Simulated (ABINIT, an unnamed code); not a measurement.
# Rb2LiAlF6 (Fm-3m): one GW calculation in two programs, part 2 of 2

Aim: repeat a many-body step on Rb2LiAlF6 (Fm-3m) in a second program.

ABINIT 10.8.3 and the unnamed code; PBEsol and many-body steps on it, plane waves. Known limits of the many-body steps: not at the basis limit; no spin-orbit coupling; coarse k mesh.

So far. Step 3 (Screening, 2×2×2 mesh, 125 bands, screening to 114.3 eV): Local fields lower ε∞ by 8 %. On a Γ-centred mesh this coarse the value itself is usually too large, while a short band sum pulls it down. Step 4 (ABINIT, norm-conserving, Godby-Needs plasmon pole): The gap on the mesh goes from 7.11 eV to 10.91 eV, a correction of +3.81 eV.

## Step 6: ABINIT, norm-conserving, contour deformation

This step: G0W0 on PBEsol, plane waves, norm-conserving pseudopotentials.

run.abi reads:

```
acell 3*1.0 Angstrom
rprim 
  0.000000000000 4.113943000000 4.113943000000
  4.113943000000 0.000000000000 4.113943000000
  4.113943000000 4.113943000000 -0.000000000000
ntypat 4
znucl 37 3 13 9
natom 10
typat 1 1 2 3 4 4 4 4 4 4
xred 
  0.750000000000 0.750000000000 0.750000000000
  0.250000000000 0.250000000000 0.250000000000
  0.500000000000 0.500000000000 0.500000000000
  0.000000000000 0.000000000000 0.000000000000
  0.774175000000 0.225825000000 0.225825000000
  0.225825000000 0.225825000000 0.774175000000
  0.225825000000 0.774175000000 0.774175000000
  0.225825000000 0.774175000000 0.225825000000
  0.774175000000 0.225825000000 0.774175000000
  0.774175000000 0.774175000000 0.225825000000
pp_dirpath "pseudos"
pseudos "Rb.upf, Li.upf, Al.upf, F.upf"
ecut 36
ngkpt 2 2 2
nshiftk 1
shiftk 0 0 0
kptopt 1
chksymbreak 0
istwfk *1
occopt 1
irdwfk 1
optdriver 4
nband 125
gwcalctyp 2
ecutsigx 36
symsigma 1
nkptgw 1
kptgw 
  0.0000000000 0.0000000000 0.0000000000
bdgw 
  31 37
ecuteps 4.2
irdscr 1
indata_prefix "in"
outdata_prefix "out"
tmpdata_prefix "tmp"
```

Started as:

```
OMP_NUM_THREADS=1 mpirun -n 4 abinit run.abi > log
```

Numbers of over 12 decimals in the logs are rounded to 6 here.

Output:

```text
.Version 10.8.3 of ABINIT. v10.8.2 released Aug 2026.

 Symmetries : space group Fm -3 m (#225); Bravais cF (face-center cubic)
[... echo of the input left out ...]
== DATASET  1 ==================================================================
-   mpi_nproc: 4, omp_nthreads: 1 (-1 if OMP is not activated)

--- !DatasetInfo
iteration_state: {dtset: 1, }
dimensions: {natom: 10, nkpt: 3, mband: 125, nsppol: 1, nspinor: 1, nspden: 1, mpw: 9756, }
cutoff_energies: {ecut:  36.0, pawecutdg:  -1.0, }
electrons: {nelect:   6.60000000E+01, charge:   0.00000000E+00, occopt:   1.00000000E+00, tsmear:   1.00000000E-02, }

 SIGMA: Calculation of the GW corrections

 Based on a program developped by R.W. Godby, V. Olevano, G. Onida, and L. Reining.
 Incorporated in ABINIT by V. Olevano, G.-M. Rignanese, and M. Torrent.
.Using double precision arithmetic ; gwpc =  8

[... cell and pseudopotentials left out ...]
--------------------------------------------------------------------------------

 ==== K-mesh for the wavefunctions ====
 Number of points in the irreducible wedge :     3
[... list of points left out ...]
 Together with 48 symmetry operations and time-reversal symmetry
 yields     8 points in the full Brillouin Zone.

 ==== Q-mesh for screening function ====
 Number of points in the irreducible wedge :     3
[... list of points left out ...]
 Together with 48 symmetry operations and time-reversal symmetry
 yields     8 points in the full Brillouin Zone.

 vcoul_init : cutoff-mode = AUXILIARY_FUNCTION
 q-points for optical limit:   1
     1)      0.000010    0.000020    0.000030
 setmesh: FFT mesh size selected  =    60x   60x   60
          total number of points  =       216000

 Number of electrons calculated from density =   66.0000; Expected =   66.0000
[...]
number of symmetry operations                      48
 number of k-points in BZ                            8
 number of q-points in BZ                            8
 number of frequencies for dSigma/dE                 9
 frequency step for dSigma/dE [eV]                0.25
 number of omega for Sigma on real axis              0
 max omega for Sigma on real axis  [eV]           0.00
 zcut for avoiding poles [eV]                     0.10

 EPSILON^-1 parameters (SCR file):
 dimension of the eps^-1 matrix on file            387
 dimension of the eps^-1 matrix used               387
 number of plane-waves for wavefunctions          9721
 number of bands                                   125
 number of q-points in IBZ                           3
 number of frequencies                              24
 number of real frequencies                         16
 number of imag frequencies                          8

 matrix elements of self-energy operator (all in [eV])

 Perturbative Calculation

--- !SelfEnergy_ee
iteration_state: {dtset: 1, }
kpoint     : [   0.000,    0.000,    0.000, ]
spin       : 1
KS_gap     :    7.106
QP_gap     :   10.897
Delta_QP_KS:    3.792
data: !SigmaeeData |
     Band     E0 <VxcDFT>   SigX SigC(E0)      Z dSigC/dE  Sig(E)    E-E0       E
       31  -0.981 -22.664 -30.111   5.107   0.811  -0.234 -24.560  -1.896  -2.877
       31   0.000   0.000   0.000   0.000   0.000   0.000   0.000   0.000   0.000
       32  -0.981 -22.664 -30.111   5.107   0.811  -0.234 -24.560  -1.896  -2.877
[...]
37   8.752  -9.683  -4.677  -2.525   0.894  -0.119  -7.465   2.219  10.971
       37   0.000   0.000   0.000  -0.000   0.000   0.000  -0.000  -0.000  -0.000

== END DATASET(S) ==============================================================
================================================================================

 -outvars: echo values of variables after computation  --------
           etotal      0.0000000000E+00
            nband         125
             nkpt           3
          spgroup         225
 [... the other variables as echoed above ...]

 Calculation completed.
```

Numbers from this step:

| Item | Value |
| --- | --- |
| G0W0 gap on the points computed | 10.90 eV |
| starting gap on the mesh | 7.106 eV |
| k of the valence top | 0, 0, 0 |
| k of the conduction bottom | 0, 0, 0 |
| Z at the valence top | 0.811 |
| Z at the conduction bottom | 0.893 |
| least direct G0W0 gap on the computed points | 10.90 eV |

Against G0W0 in ABINIT (2×2×2 mesh, 125 bands, screening to 114.3 eV, Godby-Needs plasmon pole), the gap moves by −0.013 eV.

## Step 7: unnamed code, norm-conserving, Godby-Needs plasmon pole

This step: unnamed code; G0W0 on PBEsol, plane waves, norm-conserving pseudopotentials.

G0W0 replaces the xc potential by the self-energy, built once from these orbitals. Only a window of levels is corrected, while the sums run over the empty bands that the input names.

input.yaml reads:

```yaml
crystal:
  lattice:
    - [0.0, 4.113943, 4.113943]
    - [4.113943, 0.0, 4.113943]
    - [4.113943, 4.113943, 0.0]
  atoms:
    - { symbol: Rb, position: [0.75, 0.75, 0.75] }
    - { symbol: Rb, position: [0.25, 0.25, 0.25] }
    - { symbol: Li, position: [0.5, 0.5, 0.5] }
    - { symbol: Al, position: [0.0, 0.0, 0.0] }
    - { symbol: F, position: [0.774175, 0.225825, 0.225825] }
    - { symbol: F, position: [0.225825, 0.225825, 0.774175] }
    - { symbol: F, position: [0.225825, 0.774175, 0.774175] }
    - { symbol: F, position: [0.225825, 0.774175, 0.225825] }
    - { symbol: F, position: [0.774175, 0.225825, 0.774175] }
    - { symbol: F, position: [0.774175, 0.774175, 0.225825] }
kpoints:
  mp_grid: { grid: [2, 2, 2] }
hamiltonian:
  xc: pbesol
  pseudopotentials: { kind: nc, accuracy: standard }
scf:
  occupations: { method: fixed }
gw:
  n_empty_bands: 92
  ecut_chi: 114.29
  qp_bands: [v2, c2]
  qp_kpoints: [[0.0, 0.0, 0.0]]
  screening: { model: godby_needs }
  pair_densities: pseudo
  plasmon_pole_fit_frequency: 25.5639
basis:
  ecutwfc: 979.61
```

Started as:

```
dft run input.yaml --threads 4 --pin off --max-ram 7372MiB --backend cpu --events-out ev --progress --plain --runs-dir out
```

Output:

```text
Warning: basis.ecutwfc = 979.61 eV is below the records' recommended 1142.878222 eV, and the density's cutoff is lower with it unless basis.ecutrho_ratio is high enough to keep the records' density cutoff: compare with a run at a higher cutoff
Engine: dft, aarch64-unknown-linux-gnu
Pseudopotentials: kind: nc
Pseudopotential: Rb, nc, valence charge 9, recommended cutoff 625.861884 eV (normal), Rb.nc.paw (PseudoDojo's, or run here from an input of PseudoDojo's; its table is named by hamiltonian.pseudopotentials.accuracy)
Pseudopotential: Li, nc, valence charge 3, recommended cutoff 1006.821291 eV (normal), Li.nc.paw (PseudoDojo's, or run here from an input of PseudoDojo's; its table is named by hamiltonian.pseudopotentials.accuracy)
Pseudopotential: Al, nc, valence charge 3, recommended cutoff 544.227725 eV (normal), Al.nc.paw (PseudoDojo's, or run here from an input of PseudoDojo's; its table is named by hamiltonian.pseudopotentials.accuracy)
Pseudopotential: F, nc, valence charge 7, recommended cutoff 1142.878222 eV (normal), F.nc.paw (PseudoDojo's, or run here from an input of PseudoDojo's; its table is named by hamiltonian.pseudopotentials.accuracy)
Functional definition: PBEsol
  exchange = pbesol_x
  correlation = pbesol_c
Crystal: 10 atoms, lattice volume = 139.253 Å³
Basis set: ecut = 979.61 eV, 9721 PW (Γ)
Bands: 43, of which v1, the nominal top of the filled ones, is band 33 counted from 1 (32 counted from 0)
Symmetry: 48 space group operations
Space group: Fm-3m (ITA 225), of the structure as read, at distance tolerance 5.2e-5 Å
k-points: 3 of 8
Non-local potential: Rb, projectors of the file, l = 0: 2, l = 1: 2, l = 2: 2
Non-local potential: Li, projectors of the file, l = 0: 2, l = 1: 2
Non-local potential: Al, projectors of the file, l = 0: 2, l = 1: 2, l = 2: 2
Non-local potential: F, projectors of the file, l = 0: 2, l = 1: 2, l = 2: 1
Initial density: superposition of atomic densities (chi_scale 0.1, normalization cell, long waves kept (reshape's long-wave potential 0.01 eV rms))
Initial wavefunctions: pseudopotential atomic-orbital guess
Functional: x = pbesol(κ = 0.804, μ = 0.123457), c = pbesol(β = 0.046)
SCF iter   1: F=—  HF=-5762.756349 eV  |F-HF|=—  |Δ(HF+E_count)|=         —  Δρ=9.17e-2  dr2=1.33e1  ethr=3.10e-3  ⟨swp⟩=6.0  Hψ=497  notcnv=0  defer=23
preconditioner: auto → Resta (q_TF=auto, 2.409 Å⁻¹)  ε∞=3.4  [insulator: Δε(μ)=5.119 eV  Ē_g=15.767 eV  n_scr=26 (ndim 8)  ℏωp=24.4 eV  f_vac=0.000  ε∞_Penn≈3.4]
SCF iter   2: F=—  HF=-5758.386366 eV  |F-HF|=—  |Δ(HF+E_count)|=    4.37e0  Δρ=3.05e-2  dr2=2.41e0  ethr=3.10e-3  ⟨swp⟩=3.7  Hψ=293  notcnv=0  defer=19
SCF iter   3: F=—  HF=-5757.394786 eV  |F-HF|=—  |Δ(HF+E_count)|=   9.92e-1  Δρ=1.31e-2  dr2=4.75e-1  ethr=3.10e-3  ⟨swp⟩=3.3  Hψ=258  notcnv=0  defer=20
SCF iter   4: F=—  HF=-5757.202278 eV  |F-HF|=—  |Δ(HF+E_count)|=   1.93e-1  Δρ=4.72e-3  dr2=2.77e-2  ethr=7.19e-4  ⟨swp⟩=3.3  Hψ=260  notcnv=0  defer=21
SCF iter   5: F=—  HF=-5757.201953 eV  |F-HF|=—  |Δ(HF+E_count)|=   3.25e-4  Δρ=6.52e-4  dr2=7.51e-4  ethr=4.20e-5  ⟨swp⟩=3.3  Hψ=235  notcnv=0  defer=22
SCF iter   6: F=—  HF=-5757.201931 eV  |F-HF|=—  |Δ(HF+E_count)|=   2.18e-5  Δρ=1.38e-4  dr2=4.30e-5  ethr=1.14e-6  ⟨swp⟩=2.3  Hψ=201  notcnv=0  defer=23
SCF iter   7: F=—  HF=-5757.201933 eV  |F-HF|=—  |Δ(HF+E_count)|=   1.17e-6  Δρ=4.08e-5  dr2=2.30e-6  ethr=6.51e-8  ⟨swp⟩=2.0  Hψ=189  notcnv=0  defer=19
SCF iter   8: F=-5757.201933 eV  HF=-5757.201933 eV  |F-HF|=1.47e-8  |Δ(HF+E_count)|=   7.63e-7  Δρ=8.32e-6  dr2=8.44e-8  ethr=1.52e-10  ⟨swp⟩=15.3  Hψ=833  notcnv=0
SCF 1 converged in 8 iterations: F = -5757.201933 eV  dr2 = 8.44e-8
NSCF: frozen V_eff on 3 k-points
G₀W₀ screening: q 1/3
[... further progress lines ...]
NSCF: frozen V_eff on 1 k-points
NSCF: frozen V_eff on 1 k-points
SCF converged after 8 iterations
Free energy (F): -5757.201933 eV
Harris-Foulkes:  -5757.201933 eV  (|F-HF|=1.47e-8)
Internal energy: -5757.201933 eV  (E = F + TS)
E sigma→0 (E₀):  -5757.201933 eV
Fermi energy:    1.969314 eV
--- Per-component energies (eV) ---
  E_band       = -400.113865
  E_kinetic    = 3203.889026
  E_local      = -4709.772353  (includes V_loc(G=0)·N_el)
  E_nonlocal   = -605.828941
  E_hartree    = 1548.487879
  E_xc         = -1348.210026
  E_vxc        = -1385.391985  (∫ρ·V_xc dr)
  E_ewald      = -3845.767518
  E_smearing   = -0.000000  (= −TS)
  E_closure    = -0.000000  (closes the sum)
  Σ components = -5757.201933   (vs F -5757.201933, Δ=0.00e0)
--- Band table (eV) ---
  k-point 0: bands = [... 29 lower, 1.6411, 1.9693, 1.9693, 1.9693, 9.0710, 11.6974, 11.6974, 11.6974, ... 6 higher]
  k-point 1: bands = [... 29 lower, 1.5572, 1.7977, 1.7977, 1.8243, 11.0535, 11.3314, 12.7005, 12.7005, ... 6 higher]
  k-point 2: bands = [... 29 lower, 1.4143, 1.6118, 1.6118, 1.9516, 11.6029, 12.0337, 12.4273, 12.7174, ... 6 higher]
--- G₀W₀: ω_p = 25.5639 eV, 8 q-points, 92 empty bands' worth ---
  eigenvalues of the whole cell's RPA ε∞ on this k-mesh (on a slab, of 1 + 4πα/V) = 2.0875, 2.0875, 2.0875; static W/v taken at q = 0 is 0.479051
  GN-PPA: 209742/1216057 pairs with Re ω̃² < 0 across q-mesh
  bands read: the sum over 125 bands ends inside a degenerate multiplet in 2 slots, whose members it reads at an even weight; the widest, k=1: bands 125 to 126 (counted from 1) at 1/2 each
    ik  band        ε_KS         Σx   Σc(E_QP)       V_xc       Z   E_QP_lin       E_QP  E_QP is
     0    32      1.9693   -30.7638     5.8507   -22.6623  0.8155    -0.3141    -0.2815  root
     0    33      1.9693   -30.7638     5.8507   -22.6623  0.8155    -0.3141    -0.2815  root
     0    34      9.0710    -5.5482    -2.9727   -10.2429  0.8907    10.8030    10.7931  root
     0    35     11.6974    -4.6778    -2.9635    -9.6844  0.8930    13.7550    13.7404  root
```

Elapsed: 6.3 s, on 4 threads; peak memory 0.77 GiB; 23 s of CPU time.

This step gave:

| Item | Value |
| --- | --- |
| G0W0 gap on the points computed | 11.07 eV |
| starting gap on the mesh | 7.102 eV |
| Z at the valence top | 0.8155 |
| Z at the conduction bottom | 0.8907 |
| k of the valence top | 0, 0, 0 |
| k of the conduction bottom | 0, 0, 0 |
| gap by the linearised equation | 11.12 eV |

Against G0W0 in ABINIT (2×2×2 mesh, 125 bands, screening to 114.3 eV, Godby-Needs plasmon pole), the gap moves by +0.164 eV.

## Step 8: unnamed code, PAW, contour deformation

This step: G0W0 on PBEsol, plane waves, PAW.

input.yaml: that of step 7 with these lines changed.

```diff
@@ -20,3 +20,2 @@
   xc: pbesol
-  pseudopotentials: { kind: nc, accuracy: standard }
 scf:
@@ -28,6 +27,2 @@
   qp_kpoints: [[0.0, 0.0, 0.0]]
-  screening: { model: godby_needs }
-  pair_densities: pseudo
-  plasmon_pole_fit_frequency: 25.5639
-basis:
-  ecutwfc: 979.61
+  screening: { model: contour_deformation }
```

Output:

```text
[...]
Crystal: 10 atoms, lattice volume = 139.253 Å³
Basis set: ecut = 420 eV, 2733 PW (Γ)
Bands: 43, of which v1, the nominal top of the filled ones, is band 33 counted from 1 (32 counted from 0)
Symmetry: 48 space group operations
[...]
k-points: 3 of 8
[...]
SCF iter   1: F=—  HF=-11979.271092 eV  |F-HF|=—  |Δ(HF+E_count)|=         —  Δρ=1.22e-2  dr2=1.29e-1  ethr=1.77e-3  ⟨swp⟩=5.0  Hψ=504  notcnv=0  defer=18
[...]
SCF iter   6: F=-11979.231526 eV  HF=-11979.231526 eV  |F-HF|=1.47e-8  |Δ(HF+E_count)|=   4.89e-7  Δρ=2.05e-6  dr2=7.36e-9  ethr=1.52e-10  ⟨swp⟩=13.3  Hψ=555  notcnv=0
SCF 1 converged in 6 iterations: F = -11979.231526 eV  dr2 = 7.36e-9
[...]
NSCF: frozen V_eff on 3 k-points
G₀W₀ screening: q 1/3
[... further progress lines ...]
[...]
SCF converged after 6 iterations
Free energy (F): -11979.231526 eV
[...]
Internal energy: -11979.231526 eV  (E = F + TS)
E sigma→0 (E₀):  -11979.231526 eV
Fermi energy:    1.926717 eV
[...]
--- Band table (eV) ---
  k-point 0: bands = [... 29 lower, 1.6055, 1.9267, 1.9267, 1.9267, 9.0134, 11.6358, 11.6358, 11.6365, ... 6 higher]
  k-point 1: bands = [... 29 lower, 1.5213, 1.7559, 1.7559, 1.7809, 11.0025, 11.2747, 12.6395, 12.6395, ... 6 higher]
  k-point 2: bands = [... 29 lower, 1.3764, 1.5675, 1.5675, 1.9092, 11.5480, 11.9790, 12.3878, 12.6578, ... 6 higher]
--- G₀W₀: contour deformation, 5 samples at zero and on the imaginary axis and 1 off it, 8 q-points, 92 empty bands' worth ---
[...]
0    32      1.9267   -32.0410     5.9911   -23.9608  0.8024    -0.2032    -0.1624  root
     0    33      1.9267   -32.0410     5.9911   -23.9608  0.8024    -0.2032    -0.1624  root
     0    34      9.0134    -7.0382    -2.9801   -11.8963  0.8863    10.9085    10.8915  root
     0    35     11.6358    -4.7473    -2.9720    -9.6975  0.8902    13.6338    13.6140  root
```

It took 3.3 s on 4 threads; peak memory 0.45 GiB; 11 s of CPU time.

Numbers from this step:

```yaml
g0w0_gap_on_the_points_computed: 11.05 eV
starting_gap_on_the_mesh: 7.087 eV
z_at_the_valence_top: 0.8024
z_at_the_conduction_bottom: 0.8863
k_of_the_valence_top: 0, 0, 0
k_of_the_conduction_bottom: 0, 0, 0
gap_by_the_linearised_equation: 11.11 eV
```

Against G0W0 in ABINIT (2×2×2 mesh, 125 bands, screening to 114.3 eV, contour deformation), the gap moves by +0.156 eV.

## Step 9: unnamed code, norm-conserving, contour deformation

This step: G0W0 on PBEsol, plane waves, norm-conserving pseudopotentials.

input.yaml: that of step 8 with these lines changed.

```diff
@@ -20,2 +20,3 @@
   xc: pbesol
+  pseudopotentials: { kind: nc, accuracy: standard }
 scf:
@@ -28 +29,4 @@
   screening: { model: contour_deformation }
+  pair_densities: pseudo
+basis:
+  ecutwfc: 979.61
```

Output:

```text
[...]
Crystal: 10 atoms, lattice volume = 139.253 Å³
Basis set: ecut = 979.61 eV, 9721 PW (Γ)
Bands: 43, of which v1, the nominal top of the filled ones, is band 33 counted from 1 (32 counted from 0)
Symmetry: 48 space group operations
[...]
k-points: 3 of 8
[...]
k-point 2: bands = [... 29 lower, 1.4143, 1.6118, 1.6118, 1.9516, 11.6029, 12.0337, 12.4273, 12.7174, ... 6 higher]
[...]
0    32      1.9693   -30.7638     5.8814   -22.6623  0.8058    -0.2969    -0.2508  root
     0    33      1.9693   -30.7638     5.8814   -22.6623  0.8058    -0.2969    -0.2508  root
     0    34      9.0710    -5.5482    -2.9760   -10.2429  0.8862    10.8038    10.7897  root
     0    35     11.6974    -4.6778    -2.9756    -9.6844  0.8874    13.7498    13.7284  root
[key lines of the parts left out:]
SCF converged after 8 iterations
Free energy (F): -5757.201933 eV
Fermi energy:    1.969314 eV
```

The job ended after 6.7 s (4 threads; peak memory 0.77 GiB; 24 s of CPU time).

This step gave:

```
G0W0 gap on the points computed : 11.04 eV
starting gap on the mesh        : 7.102 eV
k of the valence top            : 0, 0, 0
k of the conduction bottom      : 0, 0, 0
gap by the linearised equation  : 11.10 eV
```

Against G0W0 in ABINIT (2×2×2 mesh, 125 bands, screening to 114.3 eV, contour deformation), the gap moves by +0.142 eV.

## Step 10: Side by side

Times are wall times on the hardware named with each run, good to a factor of about two.

```
                                              run   mesh  bands  screening cutoff (eV)  DFT gap (eV)  gap on the mesh (eV)  direct (eV)  ε∞ used   time
ABINIT, norm-conserving, Godby-Needs plasmon pole  2×2×2    125                  114.3         7.106                10.911       10.911     2.08      -
     ABINIT, norm-conserving, contour deformation  2×2×2    125                  114.3         7.106                10.898       10.898     2.08      -
unnamed code, norm-conserving, Godby-Needs plasmon pole  2×2×2    125                 114.29         7.102                11.075            -     2.09  6.3 s
                unnamed, PAW, contour deformation  2×2×2    125                 114.29         7.087                11.054            -     2.09  3.3 s
    unnamed, norm-conserving, contour deformation  2×2×2    125                 114.29         7.102                11.040            -     2.09  6.7 s
```

## Step 11: Summary of results

* ABINIT, norm-conserving, Godby-Needs plasmon pole: 10.911 eV
* ABINIT, norm-conserving, contour deformation: 10.898 eV
* the unnamed code, norm-conserving, Godby-Needs plasmon pole: 11.075 eV
* the unnamed code, PAW, contour deformation: 11.054 eV
* the unnamed code, norm-conserving, contour deformation: 11.040 eV
* known limits: not at the basis limit; no spin-orbit coupling; coarse k mesh

What this shows: unnamed code, norm-conserving, Godby-Needs plasmon pole lies +0.164 eV from ABINIT, norm-conserving, Godby-Needs plasmon pole; the starts differ by −0.004 eV and the shifts by +0.168 eV. The unnamed code solves the quasiparticle equation for its root while ABINIT linearises it; linearised, the unnamed code gives 11.117 eV, +0.206 eV from ABINIT. The unnamed code, PAW, contour deformation lies +0.156 eV from ABINIT, norm-conserving, contour deformation; the starts differ by −0.019 eV and the shifts by +0.175 eV. The unnamed code solves the quasiparticle equation for its root while ABINIT linearises it; linearised, the unnamed code gives 11.112 eV, +0.214 eV from ABINIT. The unnamed code, norm-conserving, contour deformation lies +0.142 eV from ABINIT, norm-conserving, contour deformation; the starts differ by −0.004 eV and the shifts by +0.147 eV. The unnamed code solves the quasiparticle equation for its root while ABINIT linearises it; linearised, the unnamed code gives 11.101 eV, +0.203 eV from ABINIT. Rows with PAW differ in potentials and in the treatment of core-valence exchange; only pairs with norm-conserving files and the same frequency model test the programs themselves. The unnamed code builds its density on the GW mesh itself and its time holds the whole chain; ABINIT read a density from a denser mesh. Bands and cutoff are finite, so the gap is not at the basis limit. The miss can reach some tenths of an eV and take either sign; the mesh is an error of its own. In the G0W0 runs levels were corrected at 1 k point alone, so a gap called «on the mesh» is the least over those, and an edge elsewhere would be missed. The 2×2×2 mesh is coarse for this cell (its supercell is 12 Å along the shortest edge). The RPA ε∞ on it, from the PBEsol start, is 2.09; such meshes misread the long-range screening, most where the gap is narrow. The many-body steps are scalar-relativistic: spin-orbit coupling is not in them.

[Paths, hosts, dates, memory and timing lines, banners, echoed tables and standing remarks are left out of the program output.]

[Logs are printed without paths, hosts, clocks, repeated set-up lines and the standing remarks that a program may print on its own settings, such as how far it seeks lower states.]

[Runs of the session that timed out or met a known fault of the program may be left out.]

[Hosts, paths, dates, database ids (printed as entryN), source tags and the programs' standing remarks are cut or masked in the printed files.]

[G0W0 gaps are taken among the corrected bands and points alone; a level outside them can change the order at an edge.]

[Where the unnamed code stands beside ABINIT at settings called matched, ABINIT's density can come from a denser mesh and the files from another edition; pairs whose starting gaps differed by over 0.03 eV were left out, so agreement reads better than it is.]
